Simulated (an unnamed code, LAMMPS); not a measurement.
## As in place of Si at several sites of amorphous 86SiO2-14B2O3 (mol %) (92 atoms)

Aim: make As in place of Si at several sites of amorphous 86SiO2-14B2O3 (mol %) (92 atoms), relax each, and compare their energies.

Program: the unnamed code. Level of theory: Kohn-Sham DFT, PBE, PAW (set soft_2), plane waves. Results are calculated unless marked as measured.

### Step 1. Starting point

The cell holds 92 atoms: 24 Si, 8 B and 60 O. Its edges and angles: a = 11.028 Å, b = 11.028 Å, c = 11.028 Å, α = 90.0°, β = 90.0°, γ = 90.0°. 92 atoms (24 Si, 8 B, 60 O) placed at random at 2.13 g/cm³, melted at 4000 K for 10 ps at fixed volume with the Buckingham and Coulomb pair potential of Guillot and Sator (Geochim. Cosmochim. Acta 71, 1249 (2007)) with the boron terms of Wang et al. (J. Non-Cryst. Solids 498, 294 (2018)). Quenched from 4000 K to 300 K at 100 K/ps and fixed volume, held 5 ps, then minimised at fixed cell.

Limits known from the start: The quench rate of 100 K/ps is orders of magnitude faster than experiment, which tends to freeze in extra defects. The network of bonds at the start is that of the classical potential that made the cell, and needn't be the one that DFT or experiment would give. Sampling is at Γ alone, for a cell whose shortest periodic width is 11 Å.

### Step 2. Single point at the start

The forces at the start show how far the geometry lies from a minimum of this functional.

The input, input.yaml:

```yaml
crystal:
  lattice:
    - [11.0277, 0.0, 0.0]
    - [0.0, 11.0277, 0.0]
    - [0.0, 0.0, 11.0277]
  atoms:
    - { symbol: Si, position: [0.86515, 0.68198, 0.08949] }
    - { symbol: Si, position: [0.08281, 0.58605, 0.25278] }
    - { symbol: Si, position: [0.68288, 0.5043, 0.19497] }
    - { symbol: Si, position: [0.32908, 0.47734, 0.49017] }
    - { symbol: Si, position: [0.09227, 0.30271, 0.50788] }
    - { symbol: Si, position: [0.99772, 0.16969, 0.26024] }
    - { symbol: Si, position: [0.9436, 0.95379, 0.40199] }
    - { symbol: Si, position: [0.71507, 0.88918, 0.05183] }
    - { symbol: Si, position: [0.40493, 0.58147, 0.23459] }
    - { symbol: Si, position: [0.84824, 0.32114, 0.0601] }
    - { symbol: Si, position: [0.9871, 0.70124, 0.46493] }
    - { symbol: Si, position: [0.54108, 0.82208, 0.27709] }
    - { symbol: Si, position: [0.21673, 0.38528, 0.89668] }
    - { symbol: Si, position: [0.40243, 0.53954, 0.75941] }
    - { symbol: Si, position: [0.15638, 0.03418, 0.58145] }
    - { symbol: Si, position: [0.04682, 0.81612, 0.72361] }
    - { symbol: Si, position: [0.67235, 0.53433, 0.67521] }
    - { symbol: Si, position: [0.28486, 0.77428, 0.87574] }
    - { symbol: Si, position: [0.76424, 0.78177, 0.78622] }
    - { symbol: Si, position: [0.38932, 0.02485, 0.42605] }
    - { symbol: Si, position: [0.46174, 0.26841, 0.56687] }
    - { symbol: Si, position: [0.60806, 0.10986, 0.69963] }
    - { symbol: Si, position: [0.98411, 0.52882, 0.899] }
    - { symbol: Si, position: [0.7129, 0.63443, 0.42852] }
    - { symbol: B, position: [0.23361, 0.21784, 0.70353] }
    - { symbol: B, position: [0.36308, 0.01643, 0.77746] }
    - { symbol: B, position: [0.21532, 0.02525, 0.22921] }
    - { symbol: B, position: [0.7366, 0.93937, 0.57848] }
    - { symbol: B, position: [0.22569, 0.42549, 0.12748] }
    - { symbol: B, position: [0.90766, 0.43416, 0.66052] }
    - { symbol: B, position: [0.74663, 0.11846, 0.9275] }
    - { symbol: B, position: [0.22703, 0.78792, 0.14035] }
    - { symbol: O, position: [0.06168, 0.59379, 0.39835] }
    - { symbol: O, position: [0.12759, 0.45493, 0.20137] }
    - { symbol: O, position: [0.73377, 0.38248, 0.13154] }
    - { symbol: O, position: [0.30221, 0.06376, 0.31228] }
    - { symbol: O, position: [0.53904, 0.51971, 0.21985] }
    - { symbol: O, position: [0.22232, 0.9066, 0.18518] }
    - { symbol: O, position: [0.0436, 0.74326, 0.59375] }
    - { symbol: O, position: [0.83833, 0.93407, 0.50453] }
    - { symbol: O, position: [0.34285, 0.55975, 0.36838] }
    - { symbol: O, position: [0.95528, 0.50107, 0.75706] }
    - { symbol: O, position: [0.33644, 0.90749, 0.83442] }
    - { symbol: O, position: [0.74021, 0.52793, 0.32972] }
    - { symbol: O, position: [0.29014, 0.98731, 0.53384] }
    - { symbol: O, position: [0.43477, 0.72764, 0.23026] }
    - { symbol: O, position: [0.95332, 0.62003, 0.18973] }
    - { symbol: O, position: [0.98405, 0.81547, 0.36856] }
    - { symbol: O, position: [0.11657, 0.09958, 0.20588] }
    - { symbol: O, position: [0.2079, 0.39114, 0.48065] }
    - { symbol: O, position: [0.64294, 0.74298, 0.35435] }
    - { symbol: O, position: [0.48049, 0.04586, 0.74084] }
    - { symbol: O, position: [0.60909, 0.8722, 0.15447] }
    - { symbol: O, position: [0.90883, 0.81752, 0.77621] }
    - { symbol: O, position: [0.63264, 0.59254, 0.54383] }
    - { symbol: O, position: [0.98518, 0.36945, 0.58481] }
    - { symbol: O, position: [0.7326, 0.03083, 0.01693] }
    - { symbol: O, position: [0.70352, 0.09787, 0.81087] }
    - { symbol: O, position: [0.54424, 0.50395, 0.74017] }
    - { symbol: O, position: [0.92171, 0.42586, 0.98634] }
    - { symbol: O, position: [0.32415, 0.50432, 0.13713] }
    - { symbol: O, position: [0.8381, 0.82548, 0.10748] }
    - { symbol: O, position: [0.66545, 0.04301, 0.58124] }
    - { symbol: O, position: [0.34012, 0.27453, 0.65217] }
    - { symbol: O, position: [0.80073, 0.22762, 0.95719] }
    - { symbol: O, position: [0.37604, 0.67104, 0.82197] }
    - { symbol: O, position: [0.12915, 0.50556, 0.91309] }
    - { symbol: O, position: [0.34502, 0.43927, 0.85078] }
    - { symbol: O, position: [0.92903, 0.65203, 0.95941] }
    - { symbol: O, position: [0.22251, 0.33781, 0.03709] }
    - { symbol: O, position: [0.5754, 0.24744, 0.6574] }
    - { symbol: O, position: [0.06661, 0.00928, 0.46495] }
    - { symbol: O, position: [0.17576, 0.69285, 0.20653] }
    - { symbol: O, position: [0.7063, 0.82241, 0.91696] }
    - { symbol: O, position: [0.84521, 0.66764, 0.4855] }
    - { symbol: O, position: [0.4503, 0.38933, 0.48543] }
    - { symbol: O, position: [0.73621, 0.63962, 0.75938] }
    - { symbol: O, position: [0.15018, 0.76064, 0.81255] }
    [... 8 atom lines left out ...]
    - { symbol: O, position: [0.17198, 0.29287, 0.79057] }
    - { symbol: O, position: [0.44969, 0.14765, 0.48196] }
    - { symbol: O, position: [0.14966, 0.18683, 0.59505] }
    - { symbol: O, position: [0.73344, 0.61543, 0.10832] }
    - { symbol: O, position: [0.33628, 0.53959, 0.62487] }
    - { symbol: O, position: [0.90876, 0.05651, 0.30303] }
kpoints:
  mp_grid: { grid: [1, 1, 1] }
hamiltonian:
  xc: pbe
scf:
  occupations: { method: fermi_dirac, width: 0.025 }
output:
  forces: true
```

Launch:

```
dft run input.yaml --threads 4 --pin off --max-ram 8192MiB --backend cpu --events-out ev --progress --plain --runs-dir out
```

Numbers of over 12 decimals in the logs are rounded to 6 here.

The log of the run:

```text
[...]
Pseudopotentials: kind: paw
Pseudopotential: Si, paw, valence charge 4, recommended cutoff 420 eV (normal), Si.paw
Pseudopotential: B, paw, valence charge 3, recommended cutoff 420 eV (normal), B.paw
Pseudopotential: O, paw, valence charge 6, recommended cutoff 420 eV (normal), O.paw
[... 5 lines on functional and potentials left out ...]
Crystal: 92 atoms, lattice volume = 1341.080 Å³
Basis set: ecut = 420 eV, 26145 PW (Γ), exchange–correlation on 150×150×150 points (8 copies of the dense FFT grid, shifted against one another)
Bands: 332, of which v1, the nominal top of the filled ones, is band 240 counted from 1 (239 counted from 0)
Symmetry: 1 space group operations
Space group: P1 (ITA 1), of the structure as read, at distance tolerance 1.1e-4 Å
k-points: 1
[... 7 lines on functional and potentials left out ...]
Initial density: superposition of atomic densities (neutral atoms: chi_scale 0, normalization atom), corrected by the library's trained network
Initial wavefunctions: pseudopotential atomic-orbital guess
[...]
SCF iter   1: F=—  HF=-50642.309372 eV  |F-HF|=—  |Δ(HF+E_count)|=         —  Δρ=2.37e-3  dr2=7.52e-2  ethr=1.77e-3  ⟨swp⟩=7.0  Hψ=1662  notcnv=0  defer=59
preconditioner: auto → Resta (q_TF=auto, 2.299 Å⁻¹)  ε∞=2.9  [insulator: Δε(μ)=4.386 eV  Ē_g=16.271 eV  σ=0.025 eV  W_gap=1.00  n_scr=256 (ndim 8)  ℏωp=22.2 eV  f_vac=0.256  D(μ)=0.00/eV (n_scr^D=0)  ε∞_Penn≈2.9  vacuum switching on, ρ_ref=1.9e-2 e/Å³]
SCF iter   2: F=—  HF=-50642.304798 eV  |F-HF|=—  |Δ(HF+E_count)|=   4.57e-3  Δρ=1.14e-3  dr2=1.27e-2  ethr=1.57e-5  ⟨swp⟩=3.0  Hψ=559  notcnv=0  defer=87
SCF iter   3: F=—  HF=-50642.309352 eV  |F-HF|=—  |Δ(HF+E_count)|=   4.55e-3  Δρ=4.41e-4  dr2=2.52e-3  ethr=2.64e-6  ⟨swp⟩=2.0  Hψ=430  notcnv=0  defer=33
automatic band count: iteration 3 solves 278 bands in place of 332: the levels show a gap, and the empty bands left out lie too high to hold charge; the band table lists the bands solved (type scf.n_extra_bands for more)
SCF iter   4: F=—  HF=-50642.309601 eV  |F-HF|=—  |Δ(HF+E_count)|=   2.49e-4  Δρ=1.22e-4  dr2=1.64e-4  ethr=5.26e-7  ⟨swp⟩=2.0  Hψ=444  notcnv=0  defer=33
SCF iter   5: F=—  HF=-50642.309621 eV  |F-HF|=—  |Δ(HF+E_count)|=   1.97e-5  Δρ=5.61e-5  dr2=2.83e-5  ethr=3.43e-8  ⟨swp⟩=2.0  Hψ=485  notcnv=0  defer=33
SCF iter   6: F=—  HF=-50642.306810 eV  |F-HF|=—  |Δ(HF+E_count)|=   2.81e-3  Δρ=1.48e-5  dr2=1.82e-6  ethr=5.90e-9  ⟨swp⟩=2.0  Hψ=518  notcnv=0  defer=33
SCF iter   7: F=—  HF=-50642.306811 eV  |F-HF|=—  |Δ(HF+E_count)|=   1.30e-6  Δρ=4.84e-6  dr2=2.44e-7  ethr=3.79e-10  ⟨swp⟩=2.0  Hψ=485  notcnv=0  defer=33
SCF iter   8: F=-50642.306811 eV  HF=-50642.306811 eV  |F-HF|=4.43e-9  |Δ(HF+E_count)|=   2.03e-8  Δρ=1.63e-6  dr2=2.59e-8  ethr=2.08e-11  ⟨swp⟩=5.0  Hψ=945  notcnv=0
SCF 1 converged in 8 iterations: F = -50642.306811 eV  dr2 = 2.59e-8
[...]
SCF converged after 8 iterations
Free energy (F): -50642.306811 eV
Harris-Foulkes:  -50642.306811 eV  (|F-HF|=4.43e-9)
Internal energy: -50642.306811 eV  (E = F + TS)
E sigma→0 (E₀):  -50642.306811 eV
Fermi energy:    3.945598 eV
--- Per-component energies (eV) ---
[...]
Σ components = -50642.306811   (vs F -50642.306811, Δ=0.00e0)
--- Forces (eV/Å), atoms counted from 1 ---
  atom   1  Si    -0.13736973    -1.18341268     0.65001173
  atom   2  Si    -0.09468886     1.33776011    -1.45900366
  atom   3  Si     0.41267060     1.28101882     0.24527779
  atom   4  Si     0.72287770    -0.92027188     0.69004986
[...]
atom  92  O     -0.55436645     0.06265607    -0.48722020
  max |Σ_I F_I| component: 4.85e-5 eV/Å
```

The job ended after 22 s (4 threads of AMD EPYC (Zen 3), shared host; peak memory 1.6 GiB; 73 s of CPU time).

The r.m.s. force at the start is 0.64 eV/Å.

### Step 3. Relaxation

The atoms are relaxed in the fixed cell, aiming at the force tolerance of the input.

The input, input.yaml:

```yaml
crystal:
  lattice:
    - [11.0277, 0.0, 0.0]
    - [0.0, 11.0277, 0.0]
    - [0.0, 0.0, 11.0277]
  atoms:
    [... the 92 atom lines of step 2 ...]
kpoints:
  mp_grid: { grid: [1, 1, 1] }
hamiltonian:
  xc: pbe
scf:
  occupations: { method: fermi_dirac, width: 0.025 }
output:
  forces: true
relax:
  f_tol: 0.05
  max_steps: 150
```

The log of the run:

```text
[...]
Crystal: 92 atoms, lattice volume = 1341.080 Å³
Basis set: ecut = 420 eV, 26145 PW (Γ), exchange–correlation on 150×150×150 points (8 copies of the dense FFT grid, shifted against one another)
Bands: 332, of which v1, the nominal top of the filled ones, is band 240 counted from 1 (239 counted from 0)
Symmetry: 1 space group operations
[...]
k-points: 1
[...]
SCF iter   1: F=—  HF=-50642.309372 eV  |F-HF|=—  |Δ(HF+E_count)|=         —  Δρ=2.37e-3  dr2=7.52e-2  ethr=1.77e-3  ⟨swp⟩=7.0  Hψ=1662  notcnv=0  defer=59
[...]
SCF iter   5: F=-50642.306798 eV  HF=-50642.306811 eV  |F-HF|=1.30e-5  |Δ(HF+E_count)|=   4.00e-5  Δρ=5.61e-5  dr2=2.83e-5  ethr=3.44e-8  ⟨swp⟩=2.0  Hψ=478  notcnv=0  defer=87
SCF iter   6: F=-50642.306811 eV  HF=-50642.306810 eV  |F-HF|=8.80e-7  |Δ(HF+E_count)|=   1.05e-6  Δρ=1.41e-5  dr2=1.69e-6  ethr=5.89e-9  ⟨swp⟩=2.0  Hψ=886  notcnv=0
SCF 1 converged in 6 iterations: F = -50642.306811 eV  dr2 = 1.69e-6
[...]
relax step   1: F+E_penalty+E_count = -50642.30681104 eV  Δ(F+E_penalty+E_count) = +0.000e0 eV  max|allowed force component| = 3.363e0 eV/Å  Δτ_max = 0.0000 Å  (6 SCF iters, dr2 threshold 6.25e-5 eV, accepted)
[...]
relax step   2: F+E_penalty+E_count = -50644.13915134 eV  Δ(F+E_penalty+E_count) = -1.832e0 eV  max|allowed force component| = 2.012e0 eV/Å  Δτ_max = 0.1576 Å  (6 SCF iters, dr2 threshold 1.00e-4 eV, accepted)
[...]
relax step   3: F+E_penalty+E_count = -50645.20721117 eV  Δ(F+E_penalty+E_count) = -1.068e0 eV  max|allowed force component| = 5.514e-1 eV/Å  Δτ_max = 0.1441 Å  (6 SCF iters, dr2 threshold 1.00e-4 eV, accepted)
relax step   4: F+E_penalty+E_count = -50645.59197442 eV  Δ(F+E_penalty+E_count) = -3.848e-1 eV  max|allowed force component| = 4.718e-1 eV/Å  Δτ_max = 0.2000 Å  (7 SCF iters, dr2 threshold 2.28e-5 eV, accepted)
relax step   5: F+E_penalty+E_count = -50645.69917727 eV  Δ(F+E_penalty+E_count) = -1.072e-1 eV  max|allowed force component| = 7.291e-1 eV/Å  Δτ_max = 0.2000 Å  (7 SCF iters, dr2 threshold 1.67e-5 eV, accepted)
relax step   6: F+E_penalty+E_count = -50645.86310245 eV  Δ(F+E_penalty+E_count) = -1.639e-1 eV  max|allowed force component| = 3.517e-1 eV/Å  Δτ_max = 0.2000 Å  (6 SCF iters, dr2 threshold 1.00e-4 eV, accepted)
relax step   7: F+E_penalty+E_count = -50645.99708675 eV  Δ(F+E_penalty+E_count) = -1.340e-1 eV  max|allowed force component| = 2.065e-1 eV/Å  Δτ_max = 0.2000 Å  (6 SCF iters, dr2 threshold 2.88e-5 eV, accepted)
relax step   8: F+E_penalty+E_count = -50646.06436141 eV  Δ(F+E_penalty+E_count) = -6.727e-2 eV  max|allowed force component| = 2.155e-1 eV/Å  Δτ_max = 0.2000 Å  (7 SCF iters, dr2 threshold 9.92e-6 eV, accepted)
relax step   9: F+E_penalty+E_count = -50646.11092119 eV  Δ(F+E_penalty+E_count) = -4.656e-2 eV  max|allowed force component| = 7.981e-2 eV/Å  Δτ_max = 0.2000 Å  (6 SCF iters, dr2 threshold 1.60e-5 eV, accepted)
relax step  10: F+E_penalty+E_count = -50646.11875491 eV  Δ(F+E_penalty+E_count) = -7.834e-3 eV  max|allowed force component| = 3.408e-1 eV/Å  Δτ_max = 0.1749 Å  (8 SCF iters, accepted)
relax step  11: F+E_penalty+E_count = -50646.15109366 eV  Δ(F+E_penalty+E_count) = -3.234e-2 eV  max|allowed force component| = 2.577e-1 eV/Å  Δτ_max = 0.2000 Å  (7 SCF iters, dr2 threshold 1.59e-5 eV, accepted)
relax step  12: F+E_penalty+E_count = -50646.15958433 eV  Δ(F+E_penalty+E_count) = -8.491e-3 eV  max|allowed force component| = 4.039e-2 eV/Å  Δτ_max = 0.0385 Å  (5 SCF iters, dr2 threshold 3.79e-5 eV, accepted)
[...]
relax step  13: F+E_penalty+E_count = -50646.15958764 eV  Δ(F+E_penalty+E_count) = -3.313e-6 eV  max|allowed force component| = 4.059e-2 eV/Å  Δτ_max = 0.0000 Å  (4 SCF iters, accepted)
SCF converged after 4 iterations
Free energy (F): -50646.159588 eV
[...]
Internal energy: -50646.159588 eV  (E = F + TS)
E sigma→0 (E₀):  -50646.159588 eV
Fermi energy:    3.561069 eV
[...]
Σ components = -50646.159588   (vs F -50646.159588, Δ=0.00e0)
--- Forces (eV/Å), atoms counted from 1 ---
  atom   1  Si     0.00066337     0.00082401     0.01964348
  atom   2  Si    -0.01790130    -0.01531322    -0.00653705
  atom   3  Si     0.00084187     0.00315237     0.00814862
  atom   4  Si     0.00867020    -0.00900845     0.00924869
[...]
atom  92  O      0.00626711     0.00659021    -0.00264571
  max |Σ_I F_I| component: 3.14e-5 eV/Å
--- Relaxed structure (13 steps of the walk, 13 accepted, 0 SCFs on fresh bases) ---
  F+E_penalty+E_count = -50646.15958764 eV   max|allowed force component| = 4.059e-2 eV/Å
  atoms:
    - { symbol: Si, position: [0.861524, 0.665326, 0.074712] }
    - { symbol: Si, position: [0.087173, 0.614389, 0.242694] }
    - { symbol: Si, position: [0.695036, 0.501166, 0.209287] }
    - { symbol: Si, position: [0.319124, 0.462162, 0.497895] }
[...]
- { symbol: O, position: [0.896650, 0.058276, 0.298521] }
```

Run time: 3.9 min. Hardware: 4 threads; peak memory 1.6 GiB.

The relaxation converged after 13 steps, 3.85 eV below its start, with a largest force component of 0.041 eV/Å.

[end of part 1 of 3]

[Logs are printed without paths, hosts, clocks, repeated set-up lines and the standing remarks that a program may print on its own settings, such as how far it seeks lower states.]

[Hosts, paths, dates, database ids (printed as entryN), source tags and the programs' standing remarks are cut or masked in the printed files.]
